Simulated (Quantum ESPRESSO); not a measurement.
# Irreducible k-points of a 10×10×10 mesh for anatase TiO₂

The cost of a ground-state band calculation is close to proportional to the number of k-points at which the electronic equations are solved. Symmetry makes many points of a regular mesh redundant, so the number that remains is worth knowing before a run is planned. We count it here for the six-atom cell of anatase, the TiO₂ phase with space group I4₁/amd, on a Γ-centred mesh.

## Which k-points are equivalent

The starting point is the one-electron equation

H ψₙₖ = Eₙ(k) ψₙₖ,

where H commutes with every operation of the space group. Such an operation consists of a point part R and possibly a fractional translation. Applied to ψₙₖ, it gives a state of the same energy with wave vector Rk. The translation adds only a phase, so screw axes and glide planes count like their point parts:

Eₙ(Rk) = Eₙ(k).

In a non-magnetic crystal, time reversal also gives

Eₙ(−k) = Eₙ(k).

The group G acting on k is therefore the point group P with inversion added, known as the Laue group. Anatase already has an inversion centre, so time reversal adds nothing and |G| = |P|.

Two wave vectors that differ by a reciprocal-lattice vector K are the same point. A general point has |G| distinct images. A point on an axis or a mirror plane has fewer, as does a point on a zone face that some operation returns to itself modulo K. Dividing the number of mesh points N by |G| thus gives a lower bound.

## From images to fixed points

If |Gₖ| operations leave k in place, k has |G|/|Gₖ| images. Giving each mesh point the weight |Gₖ|/|G| makes every set of equivalent points add up to one. Hence

N_irr = (1/|G|) Σₖ |Gₖ|.

The sum counts pairs of a point and an operation that fixes it. Collecting the pairs by operation gives Burnside's lemma,

N_irr = (1/|G|) Σ_R F(R),

where F(R) is the number of mesh points with Rk = k modulo K. The count is exact provided that G maps the mesh onto itself, as it does for this Γ-centred mesh with equal divisions.

## The mesh and the rough division

| quantity | symbol | value | unit | origin |
| --- | --- | --- | --- | --- |
| divisions along reciprocal vector 1 | n_1 | 10 | – | setting of the run |
| divisions along reciprocal vector 2 | n_2 | 10 | – | setting of the run |
| divisions along reciprocal vector 3 | n_3 | 10 | – | setting of the run |
| order of the point group | ∣P∣ | 16 | – | from the space group |
| order of the group acting on k (point group with k → −k added) | ∣G∣ | 16 | – | from the space group |
| mesh points with k ≡ −k | F(I) | 8 | – | 2 for each even division and 1 for each odd one, multiplied |

The mesh contains

N = n₁ n₂ n₃ = 10 × 10 × 10 = 1000 points.

The rough estimate is

N/|G| = 1000/16 = 62.5.

A number of points must be whole, so this can only be a bound.

## Counting the fixed points

We write k = (x, y, z) along the tetragonal axes, in units of 2π/a, 2π/a and 2π/c. For the body-centred lattice, the reciprocal-lattice vectors are the integer triples with an even sum. The mesh points are these vectors divided by 10.

- **Mirrors.** For z → −z, the difference Rk − k = (0, 0, −2z) must be a reciprocal-lattice vector, so z is an integer. The plane z = 1 is carried onto z = 0 by the vector (1, 0, 1), which leaves one distinct plane with 10 × 10 = 100 mesh points. The other four mirrors also fix one plane each.
- **Twofold rotations.** About the z axis, 2x and 2y must be integers with an even sum. This leaves two distinct lines, (0, 0, z) and (½, ½, z), with 10 mesh points each. The other four axes likewise give two lines each.
- **Fourfold rotations.** Only the line (0, 0, z) survives, with 10 points.
- **Inversion.** Each even division allows two values, 0 and ½, of the coordinate along its reciprocal vector, so F(I) = 2 × 2 × 2 = 8.
- **Fourfold rotoinversions.** The points (0, 0, 0) and (0, 0, 1) are fixed. So are (½, ½, ½) and its negative, but these are not on the mesh: multiplied by 10 they give triples with an odd sum.

The identity fixes all N points. Gathered by kind, the operations give:

operations of G on this mesh, gathered by kind and by the number of mesh points that each leaves in place (from the rotation matrices in the basis of the cell: F counts the solutions of (Rᵀ − 1)k = integer vector on the mesh):

| kind of operation | number of operations | fixed points F of each | product |
| --- | --- | --- | --- |
| identity | 1 | 1000 | 1000 |
| mirror | 5 | 100 | 500 |
| twofold rotation | 5 | 20 | 100 |
| fourfold rotation | 2 | 10 | 20 |
| inversion | 1 | 8 | 8 |
| fourfold rotoinversion | 2 | 2 | 4 |

Adding the last column gives

Σ_R F(R) = 1000 + 500 + 100 + 20 + 8 + 4 = 1632,

and therefore

N_irr = 1632/16 = 102.

## What the symmetry saves

Against the full mesh, the saving is

N/N_irr = 1000/102 = 9.80.

As a share of the ideal factor |G|, this is

η = 9.80/16 = 0.61.

The mirrors are the main reason for the shortfall. With n divisions in each direction, a mirror plane holds n² of the n³ points, so its relative weight falls as 1/n. The saving approaches |G| only on dense meshes.

Displacing an atom or applying a strain or a field can remove point operations and raise the count. If time reversal alone remains, the group has two elements, the identity and k → −k, and the lemma gives

N_TR = (N + F(I))/2 = (1000 + 8)/2 = 504.

Magnetic order can remove this last equivalence too, in which case the full mesh of N points may be needed.

| step | symbol | value | unit |
| --- | --- | --- | --- |
| points in the mesh | N | 1000 | – |
| rough estimate | N/∣G∣ | 62.5 | – |
| sum of the products | Σ_R F(R) | 1632 | – |
| irreducible k-points | N_irr | 102 | – |
| saving against the full mesh | N/N_irr | 9.80 | – |
| share of the ideal saving that is reached | η | 0.61 | – |
| count with time reversal alone | N_TR | 504 | – |

## Against the program's own reduction

The reference is the number of k-points to which Quantum ESPRESSO reduced the same mesh in a PBE calculation. The starting structure came from the Crystallography Open Database.

| quantity | by hand | reference | unit | hand value less reference |
| --- | --- | --- | --- | --- |
| irreducible k-points, against the number that the program reduced the mesh to | 102 | 102 (a) | – | 0 |
| rough estimate, against the same number | 62.5 | 102 (a) | – | −39.5 (−39 %) |

(a) Full calculation: Quantum ESPRESSO 7.5, DFT, PBE, plane waves, norm-conserving pseudopotentials.

The fixed-point count agrees exactly: 102 k-points are inequivalent. This checks the symmetry bookkeeping, not the density functional, because the reduction depends only on the mesh and the operations recognised. It also shows that the program used all the operations of G on k, since a smaller group acting on k would have split the sets of general points and left more than 102. It doesn't show that every one of them was found as a symmetry of the crystal, because time reversal can supply k → −k by itself.

The rough division is too low by 39.5 points, or 39 %, and the table of fixed points accounts for the whole miss. The operations other than the identity contribute 632 to the sum, and 632/16 is the missing 39.5. Mirrors supply 500 of that 632, so on a mesh of this density the simple division fails mainly because so many points lie on mirror planes.

Wall times in the study that this comes from, which may hold more runs than are used here (Quantum ESPRESSO's pw.x, PBE, TiO2, 6 atoms, cutoff 76 Ry), all on 8 MPI ranks of Arm Neoverse V1, shared host:

| run | k-mesh | bands | wall time |
| --- | --- | --- | --- |
| SCF | 8×8×8 | – | 2.2 min |
| states at fixed density | 10×10×10 | 39 | 24 s |

Each time is that of one step. Some steps read the files of earlier runs, which need not all be listed here.
